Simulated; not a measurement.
# Bands by layer and vacuum level of the (110) face of bcc Mo (6-atom slab), part 2 of 2

Wanted: the bands by layer, the work function or ionisation potential, and valence spectra of the (110) face of bcc Mo (6-atom slab).

DFT, PBEsol, plane-wave PAW, scalar-relativistic; PAW set soft_1.

So far, work function, upper face (eV): step 2 (relaxation) 4.64.

### Step 3. Layer-resolved bands, DOS and potential (continued)

A(k,E), total over k along the path and E. Zero: Fermi level.

Ten even steps from '_' (0.0 eV⁻¹) to '@' (8.2 eV⁻¹), each cell a mean:
```
....--..::--::..--::..::--....--****------::--==....--__::::
....--::..--::::--::..::::::..::----==::--::::::::::--__..::
::....==::::----==::--::__....--::..====--::..----====::--__
..::..====--==++==::::..::..----::::::----------++++----::::
....::++**==**@@**++==------::==::--::--==++====@@%%==**::--
....--==++++**++####==::__..====::..--++==**********##++--..
..::--==**++++--++**==..__..++--......--==++****----**==::__
::--======++--::::====--::--**==----::------++==::::--====::
::::==##%%++::::::==**++++**##**====++++++==++--::::--****++
::==**##@@**--------==******++==--==****##++++------==--++**
::++##%%==++::::....::------==--==++==++==**++::::::....::--
--==##++----..____--========::##==--**++==--==::____..++====
======..--::::__..==--::::::==####**##**++==----____----::::
==**::__....--..------========::==**--::::--::--::::==--====
**==______..--====..====--==::__::::________..::====::--==--
++..______..::==::::..::--::________________....==--..::..--
..________..........__________________________........______
____________........__________________________........______
____________......____________________________........______
____________......______________________________....________
______________..________________________________....________
____________________________________________________________
```
Columns: k along the path (Å⁻¹) from 0 to 7.52 (not evenly spaced); rows upwards: E (eV) from -7.7 to 0.144.

A(k,E), top over k along the path and E. Zero: Fermi level.

Values in eV⁻¹, 12 rows by 16 columns, each cell a mean:
```
0.37 0.90 0.72 0.81 0.89 0.47 0.83 0.57 1.22 1.35 0.93 0.87 0.95 0.69 0.64 0.75
0.56 1.00 0.95 1.14 1.28 0.83 0.38 0.59 0.84 0.64 1.24 0.87 1.05 1.31 0.92 0.52
0.40 1.07 1.68 1.81 1.96 1.34 0.75 0.80 0.99 0.67 1.06 1.48 1.57 2.26 1.51 0.76
0.50 1.02 1.47 1.20 1.16 1.31 0.32 1.10 0.72 0.40 1.12 1.55 1.41 0.92 1.50 0.52
0.77 1.34 1.75 0.75 0.72 1.47 1.56 1.86 1.51 1.25 1.39 1.30 0.90 0.62 1.30 1.56
0.96 2.12 1.87 1.02 0.80 0.75 1.14 1.16 1.20 1.34 1.62 1.65 1.07 0.83 0.71 1.06
1.22 1.31 0.84 0.56 0.45 1.24 0.97 0.98 1.84 1.65 1.48 1.09 0.78 0.24 1.20 1.01
1.50 0.32 0.36 0.90 0.99 0.94 1.15 1.05 0.72 1.10 0.47 0.57 0.89 0.97 0.86 1.17
0.90 0.07 0.17 0.65 0.69 0.46 0.62 0.31 0.12 0.16 0.08 0.14 0.54 0.82 0.50 0.55
0.12 0.04 0.07 0.46 0.48 0.11 0.08 0.06 0.05 0.05 0.04 0.04 0.40 0.50 0.20 0.08
0.05 0.02 0.03 0.29 0.31 0.04 0.04 0.03 0.03 0.03 0.02 0.03 0.20 0.39 0.06 0.03
0.03 0.02 0.02 0.08 0.09 0.02 0.02 0.02 0.02 0.02 0.02 0.02 0.05 0.13 0.03 0.02
```
Columns: k along the path (Å⁻¹) from 0 to 7.52 (not evenly spaced); rows upwards: E (eV) from -7.7 to 0.144.

A(k,E), middle over k along the path and E. Zero: Fermi level.

Ten even steps from '0' (0.02 eV⁻¹) to '9' (2.66 eV⁻¹), each cell a mean:
```
101222212101311254223132112012
111112122102221232311111222012
210212233122011221321112332130
131232344121213222233223442222
212343696443332424336634984533
113554667742014521464865677631
124575646731015310144567458420
235557323642125522242365225532
124796333574447644455554333754
246676223358777434569653223477
357845322124554345454542221135
348843100234442743653341001344
345143101432223976886533003322
462011312333235368533423124332
650012334155453033100123333464
720001253223530000000021541324
200002111100000000000001111100
000000101200000000000002012000
000000212000000000000002111000
000000122000000000000001220000
000000020000000000000000210000
000000000000000000000000000000
```
Columns: k along the path (Å⁻¹) from 0 to 7.52 (not evenly spaced); rows upwards: E (eV) from -7.7 to 0.144.

Peaks of A(k,E) at the labelled points: for each region the eleven nearest the zero at most, each over 6 % of that point's highest, and the highest may be left out; weight and spread sum the levels within three half widths or 0.3 eV, so near peaks share levels. Peaks of the spectral function, the first 40 of 104 rows:

| point | weight on | E (eV) | A (1/eV) | weight near the peak | rms spread of levels (eV) |
| --- | --- | --- | --- | --- | --- |
| (½,0) | total | -3.38 | 2.756 | 2 | 0.226 |
| (½,0) | total | -2.76 | 2.81 | 2 | 0.167 |
| (½,0) | total | -2.44 | 2.733 | 2 | 0.167 |
| (½,0) | total | -1.44 | 2.421 | 1 | 0 |
| (½,0) | total | -0.76 | 2.439 | 1 | 0 |
| (½,0) | top | -3.38 | 0.768 | 0.567 | 0.225 |
| (½,0) | top | -2.76 | 1.14 | 0.752 | 0.165 |
| (½,0) | top | -2.44 | 0.905 | 0.752 | 0.165 |
| (½,0) | top | -1.44 | 0.718 | 0.291 | 0 |
| (½,0) | top | -0.76 | 0.853 | 0.356 | 0 |
| (½,0) | middle | -3.82 | 1.091 | 1.121 | 0.333 |
| (½,0) | middle | -3.38 | 1.218 | 0.865 | 0.224 |
| (½,0) | middle | -2.44 | 0.922 | 0.495 | 0.145 |
| (½,0) | middle | -1.44 | 0.984 | 0.419 | 0 |
| (½,0) | middle | -0.76 | 0.732 | 0.288 | 0 |
| Γ | total | -5.12 | 3.967 | 4 | 0.219 |
| Γ | total | -3.42 | 3.27 | 2 | 0.1 |
| Γ | total | -3.3 | 3.324 | 2 | 0.1 |
| Γ | total | -2.74 | 2.755 | 1 | 0 |
| Γ | total | -2.12 | 3.091 | 1 | 0 |
| Γ | total | -1.4 | 10.32 | 7 | 0.127 |
| Γ | total | -0.82 | 3.621 | 3 | 0.316 |
| Γ | total | -0.48 | 3.077 | 2 | 0.171 |
| Γ | top | -5.44 | 1.212 | 0.993 | 0.172 |
| Γ | top | -5.12 | 1.603 | 1.347 | 0.211 |
| Γ | top | -3.3 | 1.273 | 0.72 | 0.098 |
| Γ | top | -2.74 | 0.757 | 0.256 | 0 |
| Γ | top | -2.12 | 0.829 | 0.239 | 0 |
| Γ | top | -1.32 | 3.517 | 2.426 | 0.137 |
| Γ | top | -0.82 | 1.467 | 1.254 | 0.31 |
| Γ | top | -0.48 | 1.048 | 0.765 | 0.169 |
| Γ | middle | -4.98 | 0.874 | 0.886 | 0.204 |
| Γ | middle | -3.46 | 1.148 | 0.559 | 0.08 |
| Γ | middle | -2.74 | 1.24 | 0.489 | 0 |
| Γ | middle | -2.12 | 1.432 | 0.523 | 0 |
| Γ | middle | -1.46 | 3.657 | 2.144 | 0.09 |
| Γ | middle | -0.82 | 0.685 | 0.49 | 0.2 |
| Γ | middle | -0.48 | 0.976 | 0.469 | 0.148 |
| (0,½) | total | -5.28 | 4.749 | 2 | 0 |
| (0,½) | total | -4.8 | 4.89 | 2 | 0 |

The DOS has structure finer than the step of the table below, so its rows give means over 0.5 eV, whole bins alone (the curve runs from -8.88 to -0.075 eV). Peaks (eV: height): total -3.88: 8.01, -2.88: 9.57, -1.57: 8.92; Mo 4d -3.88: 6.85, -2.88: 9.22, -1.57: 7.73; Mo 5s -4.67: 1.44, -1.57: 0.895; Mo 5p* -3.77: 0.162, -2.77: 0.172, -1.57: 0.292, -0.28: 0.247.

* holds the states left over by the projection beside any projected weight of its own. The DOS by E, zero at the Fermi level; means over each step; values in states/eV/cell:

```
E (eV)    total    Mo 4d    Mo 5s   Mo 5p*
  -8.0        0        0        0        0
  -7.5  0.00272        0  0.00269   2.2e-5
  -7.0    0.141   6.8e-4    0.138  0.00175
  -6.5    0.304  0.00657    0.291  0.00699
  -6.0    0.503   0.0267    0.460   0.0158
  -5.5     1.34    0.648    0.662   0.0301
  -5.0     4.79     3.46     1.25   0.0752
  -4.5     7.07     5.66     1.29    0.125
  -4.0     7.61     6.44     1.02    0.147
  -3.5     7.13     6.61    0.384    0.137
  -3.0     9.26     8.94    0.161    0.164
  -2.5     7.00     6.61    0.241    0.148
  -2.0     7.26     6.52    0.544    0.203
  -1.5     8.10     6.99    0.831    0.279
  -1.0     5.20     4.36    0.614    0.226
  -0.5     4.15     3.46    0.471    0.217
```

Sums over each group's atoms; a table of it gives point samples, which can step over narrow peaks. Table of DOS of the group by E, zero at the Fermi level; 7 of 10 lines; values in states/eV:

| E (eV) | other layers: Mo 4d | layer 3: Mo 4d | middle: Mo 4d | layer 2: Mo 4d | layer 1: Mo 4d | other layers: Mo 5s | layer 1: Mo 5s |
| --- | --- | --- | --- | --- | --- | --- | --- |
| -8.82 | 0 | 0 | 0 | 0 | 0 | 0 | 0 |
| -8.43 | 0 | 0 | 0 | 0 | 0 | 0 | 0 |
| -8.03 | 0 | 0 | 0 | 0 | 0 | 0 | 0 |
| -7.62 | 0 | 0 | 0 | 0 | 0 | 0 | 0 |
| -7.03 | 2.3e-4 | 3.4e-5 | 3.4e-5 | 1.5e-4 | 7.5e-5 | 0.0322 | 0.00596 |
| -6.62 | 0.00109 | 3.1e-4 | 3.1e-4 | 6.3e-4 | 4.6e-4 | 0.0516 | 0.00970 |
| -6.22 | 0.00566 | 0.00202 | 0.00202 | 0.00420 | 0.00146 | 0.137 | 0.0332 |
| -5.83 | 0.0110 | 0.00709 | 0.00709 | 0.00722 | 0.00381 | 0.153 | 0.0364 |
| -5.42 | 0.201 | 0.179 | 0.179 | 0.162 | 0.0397 | 0.220 | 0.0609 |
| -5.03 | 0.910 | 0.767 | 0.767 | 0.687 | 0.223 | 0.382 | 0.120 |
| -4.42 | 1.93 | 1.02 | 1.02 | 1.36 | 0.570 | 0.423 | 0.194 |
| -4.03 | 2.24 | 1.01 | 1.01 | 1.24 | 1.01 | 0.394 | 0.262 |
| -3.62 | 1.86 | 0.912 | 0.912 | 1.00 | 0.858 | 0.196 | 0.145 |
| -3.23 | 2.73 | 1.61 | 1.61 | 1.77 | 0.957 | 0.0573 | 0.0415 |
| -2.83 | 3.13 | 1.44 | 1.44 | 1.58 | 1.55 | 0.0727 | 0.0384 |
| -2.42 | 1.81 | 1.03 | 1.03 | 0.786 | 1.02 | 0.0823 | 0.0489 |
| -2.02 | 2.01 | 1.18 | 1.18 | 0.923 | 1.09 | 0.147 | 0.0682 |
| -1.43 | 2.35 | 1.06 | 1.06 | 0.749 | 1.61 | 0.289 | 0.209 |
| -1.02 | 1.53 | 0.531 | 0.531 | 0.503 | 1.03 | 0.231 | 0.165 |
| -0.62 | 1.42 | 0.409 | 0.409 | 0.410 | 1.01 | 0.201 | 0.141 |
| -0.23 | 1.33 | 0.400 | 0.400 | 0.408 | 0.917 | 0.218 | 0.170 |

This run's widths, added to any smearing of the DOS itself: Gaussian 0.45 eV, Lorentzian 0.05 eV plus 0.05 an eV of depth. Intensity against binding energy, zero at the Fermi level; values in % of the maximum within 13 eV:

```csv
binding energy (eV),21.2 eV,100 eV,1486.7 eV,5414.7 eV
-1.0,1.01,1.15,1.04,1.20
-0.5,2.23,2.55,2.28,2.63
0.0,24.4,29.9,24.9,29.2
0.5,45.3,57.1,46.3,54.9
1.0,57.8,71.7,59.1,70.0
1.5,83.0,91.5,84.7,97.2
2.0,80.4,73.6,81.7,88.5
2.5,83.3,60.6,83.5,83.6
3.0,99.6,65.6,99.7,97.1
3.5,81.5,70.9,82.9,87.6
4.0,73.8,95.3,76.9,93.9
4.5,62.3,99.6,66.8,90.3
5.0,39.0,81.0,43.5,67.0
5.5,13.6,45.6,16.5,32.4
6.0,3.88,27.6,5.75,16.7
6.5,1.90,17.4,3.10,10.3
7.0,1.18,8.94,1.80,5.49
7.5,0.821,3.24,1.03,2.22
8.0,0.616,1.60,0.707,1.22
8.5,0.484,1.07,0.540,0.859
```

Maxima picked by a test of local sharpness, so broad peaks and shoulders can be missing; peaks within 0.45 eV of a curve's cut are left out. Valence peaks, by row:

```csv
photon energy (eV),binding energy (eV),height (% of the maximum within 13 eV),main shell,its share (%)
21.2,2.95,100,Mo 4d,99.9
21.2,1.7,86.64,Mo 4d,99.77
100,4.4,100,Mo 5s,67.01
100,2.95,65.73,Mo 4d,76.73
100,1.55,92.15,Mo 5s,51.16
1487,2.95,100,Mo 4d,98.8
1487,1.7,88.44,Mo 4d,96.14
5415,4.1,94.4,Mo 4d,68.83
5415,2.95,97.32,Mo 4d,92.25
5415,1.65,100,Mo 4d,76.99
```

From the Fermi level. The planar mean, electrostatic potential by z:

```
z (Å)  planar mean, electrostatic potential (eV)
  0.0                                       4.64
  0.5                                       4.64
  1.0                                       4.64
  1.5                                       4.64
  2.0                                       4.64
  2.5                                       4.64
  3.0                                       4.63
  3.5                                       4.61
  4.0                                       4.53
  4.5                                       4.26
  5.0                                       3.36
  5.5                                      0.550
  6.0                                      -9.70
  6.5                                      -21.7
  7.0                                      -18.1
  7.5                                      -5.37
  8.0                                      -7.86
  8.5                                      -20.8
  9.0                                      -20.3
  9.5                                      -6.96
 10.0                                      -3.38
 10.5                                      -15.7
 11.0                                      -22.8
 11.5                                      -12.8
 12.0                                      -2.44
 12.5                                      -9.10
 13.0                                      -21.6
 13.5                                      -18.9
 14.0                                      -5.40
 14.5                                      -4.38
 15.0                                      -17.5
 15.5                                      -22.6
 16.0                                      -11.2
 16.5                                      -3.85
 17.0                                      -14.8
 17.5                                      -22.5
 18.0                                      -13.5
 18.5                                     -0.985
 19.0                                       2.92
 19.5                                       4.13
 20.0                                       4.49
 20.5                                       4.60
 21.0                                       4.63
 21.5                                       4.64
 22.0                                       4.64
 22.5                                       4.64
 23.0                                       4.64
 23.5                                       4.64
```

Shapes are the site's partial DOS without matrix elements, which overweights lines from ligand s bands. Intensity, Mo L-beta2 against emission energy less the core level's binding energy, zero at the Fermi level; read off at these points:

```csv
emission energy less the core level's binding energy (eV),"intensity, Mo L-beta2 (% of the unpolarised maximum)"
-8.88,5.47
-8.57,6.13
-8.28,6.93
-8.07,7.55
-7.78,8.65
-7.47,10.0
-7.17,11.8
-6.97,13.2
-6.67,15.9
-6.38,19.5
-6.08,24.3
-5.78,30.7
-5.58,36.0
-5.28,45.2
-4.97,55.3
-4.67,65.4
-4.38,74.7
-4.17,80.1
-3.88,87.2
-3.58,93.1
-3.27,97.5
-3.08,99.3
-2.88,100.0
-2.77,99.9
-2.48,98.3
-2.17,95.6
-1.88,92.0
-1.68,88.8
-1.38,82.4
-1.07,74.4
-0.78,65.5
-0.47,56.2
-0.28,49.9
0.03,40.3
0.33,31.6
0.62,24.6
0.82,21.0
1.12,16.8
1.43,13.8
```

Sums over each group's atoms; left-over states aren't shared out by site. Site centres, by row:

| group | element | shell | occupied states | centre of occupied part (eV) | centre up to the window's top (eV) |
| --- | --- | --- | --- | --- | --- |
| layer 1 | Mo | 5s | 0.7642 | -2.884 | -2.872 |
| layer 1 | Mo | 4d | 5.137 | -2.306 | -2.296 |
| layer 2 | Mo | 5s | 0.6872 | -4.076 | -4.07 |
| layer 2 | Mo | 4d | 5.121 | -3.034 | -3.027 |
| layer 3 | Mo | 5s | 0.6966 | -3.951 | -3.947 |
| layer 3 | Mo | 4d | 5.129 | -2.87 | -2.862 |
| middle | Mo | 5s | 0.6966 | -3.951 | -3.947 |
| middle | Mo | 4d | 5.129 | -2.87 | -2.862 |
| other layers | Mo | 5s | 1.451 | -3.448 | -3.439 |
| other layers | Mo | 4d | 10.26 | -2.67 | -2.661 |

Shapes are the site's partial DOS without matrix elements, which overweights lines from ligand s bands. Emission peaks, by row:

```
      line  energy (eV)  height (%)
Mo L-beta2        -2.85         100
```

The spectra weight each projected shell by its atomic cross section (Dirac–Hartree–Slater) and angular factor, for linear light with the analyser at 0° from the polarisation. Broadening, on top of any smearing of the DOS itself: a Gaussian of 0.45 eV and a Lorentzian of 0.05 eV plus 0.05 times the binding energy (full widths), Fermi edge at 300 K. Each atom is damped by exp[−depth/(λ cos θ)], θ = 0° from the normal, λ from the universal curve. Curves are cut 10 eV under the photon energy, above any shell that the free atom's threshold puts out of reach, or at the lower edge of the window: 8.9 eV at 21.2 eV, 8.9 eV at 100 eV, 8.9 eV at 1486.7 eV and 8.9 eV at 5414.7 eV. A star in tables and legends marks shells that hold the states left over by the projection (1.3 % of the filled ones), a stand-in for orbitals that the files don't project on. Dipole terms alone, which is rough above 3 keV; no background, satellites or final-state effects.

Share of each shell in the spectrum's area (%), by photon energy:

```csv
shell,21.2 eV,100 eV,1486.7 eV,5414.7 eV
Mo 5s,0.1,56.7,4.6,26.6
Mo 4d,99.8,42.3,95.1,72.4
```

Regions along c: top from 14.3 to 21.5 Å, middle from 9.8 to 14.3 Å.

States with weight above 0.08 nearest the zero at (½,0) of the zone, within the window kept, -7.1 to 0.2 eV (levels that the program groups as degenerate share a row):

```
E (eV)  weight, total  weight, top  weight, middle
 -4.88           1.00         0.42            0.15
 -4.84           1.00         0.31            0.39
 -4.37           1.00         0.41            0.18
 -4.21           1.00         0.37            0.26
 -3.82           1.00         0.31            0.38
 -3.37           1.00         0.26            0.49
 -2.77           1.00         0.44            0.12
 -2.43           1.00         0.32            0.37
 -1.44           1.00         0.29            0.42
 -0.76           1.00         0.36            0.29
```

States with weight above 0.08 nearest the zero at Γ of the zone, within the window kept, -7.1 to 0.2 eV (levels that the program groups as degenerate share a row):

| E (eV) | weight, total | weight, top | weight, middle |
| --- | --- | --- | --- |
| -2.13 | 1.00 | 0.24 | 0.52 |
| -1.61 | 1.00 | 0.47 | 0.07 |
| -1.54 | 1.00 | 0.13 | 0.73 |
| -1.46 | 1.00 | 0.30 | 0.40 |
| -1.41 | 1.00 | 0.32 | 0.36 |
| -1.35 | 1.00 | 0.26 | 0.47 |
| -1.27 | 1.00 | 0.45 | 0.09 |
| -1.24 | 1.00 | 0.49 | 0.02 |
| -0.81 | 1.00 | 0.44 | 0.12 |
| -0.47 | 1.00 | 0.32 | 0.35 |

States with weight above 0.08 nearest the zero at (0,½) of the zone, within the window kept, -7.1 to 0.2 eV (levels that the program groups as degenerate share a row):

| E (eV) | weight, total | weight, top | weight, middle |
| --- | --- | --- | --- |
| -5.28 | 2.00 | 0.49 | 1.01 |
| -4.79 | 2.00 | 0.82 | 0.35 |
| -4.03 | 2.00 | 0.65 | 0.69 |
| -3.42 | 2.00 | 0.38 | 1.23 |
| -3.10 | 2.00 | 0.84 | 0.31 |
| -2.78 | 2.00 | 0.76 | 0.49 |
| -1.28 | 2.00 | 0.64 | 0.73 |
| -0.11 | 2.00 | 0.70 | 0.59 |

States with weight above 0.08 nearest the zero at (½,½) of the zone, within the window kept, -7.1 to 0.2 eV (levels that the program groups as degenerate share a row):

| E (eV) | weight, total | weight, top | weight, middle |
| --- | --- | --- | --- |
| -5.28 | 2.00 | 0.49 | 1.01 |
| -4.79 | 2.00 | 0.82 | 0.35 |
| -4.03 | 2.00 | 0.65 | 0.69 |
| -3.42 | 2.00 | 0.38 | 1.23 |
| -3.10 | 2.00 | 0.84 | 0.31 |
| -2.78 | 2.00 | 0.76 | 0.49 |
| -1.28 | 2.00 | 0.64 | 0.73 |
| -0.11 | 2.00 | 0.70 | 0.59 |

The largest force component on a free atom is 0.013 eV/Å, so the atoms are at rest for these settings too. At the Fermi level the DOS is 4.62 states/eV a cell, and on the broadened curves Mo 4d holds 85 % of the total there.

### Step 4. Summary of results

```
work function                                                                 : 4.64 eV
states held at the top                                                        : -1.24 eV at Γ (49 % on each face)
Mo 4d centre of the filled part above −10 eV, from the plotted curve, layer 3 : -2.91 eV
Mo 4d centre of the filled part above −10 eV, from the plotted curve, middle  : -2.91 eV
Mo 4d centre of the filled part above −10 eV, from the plotted curve, layer 1 : -2.36 eV
```

**Reading.** The Fermi level of the (110) face of bcc Mo (6-atom slab) lies 4.64 eV below the vacuum. 1 level of weight over 0.3 between −3.0 and 0.2 eV at the labelled points keeps to the outer layers (over 36 % in the top region, under 6 % in the middle), as surface states do (in so thin a slab a quantum-well level with a node in the middle can look the same); it lies at -1.24 eV (Γ). In the main run, from 1486.7 eV towards hard X-rays the Mo 5s share grows by 22 points, as its cross section falls more slowly with photon energy than those of the shells it gains on. Small or evenly spaced maxima in the DOS and spectra can be ripples of the k-mesh or the slab's few quantum-well levels. The slab's own atoms span 10.8 Å, so bulk bands appear as a few quantum-well levels, and states of the two faces can mix.

Wall times of the underlying runs (PBEsol, Mo, 6 atoms, cutoff 420 eV), all on 4 threads of Arm Neoverse V1, shared host:

| run | k-mesh | wall time |
| --- | --- | --- |
| relaxation of atoms | 18×18×1 | 59 s |
| SCF, states at listed k-points and DOS | 24×24×1 | 35 s |

[Logs are printed without paths, hosts, clocks, repeated set-up lines and the standing remarks that a program may print on its own settings, such as how far it seeks lower states.]

[Hosts, paths, dates, database ids (printed as entryN), source tags and the programs' standing remarks are cut or masked in the printed files.]

[Maps of the electrostatic potential energy from the program leave out the sawtooth potential of an applied field or a dipole correction, so their vacuum need not be flat; work functions include it.]
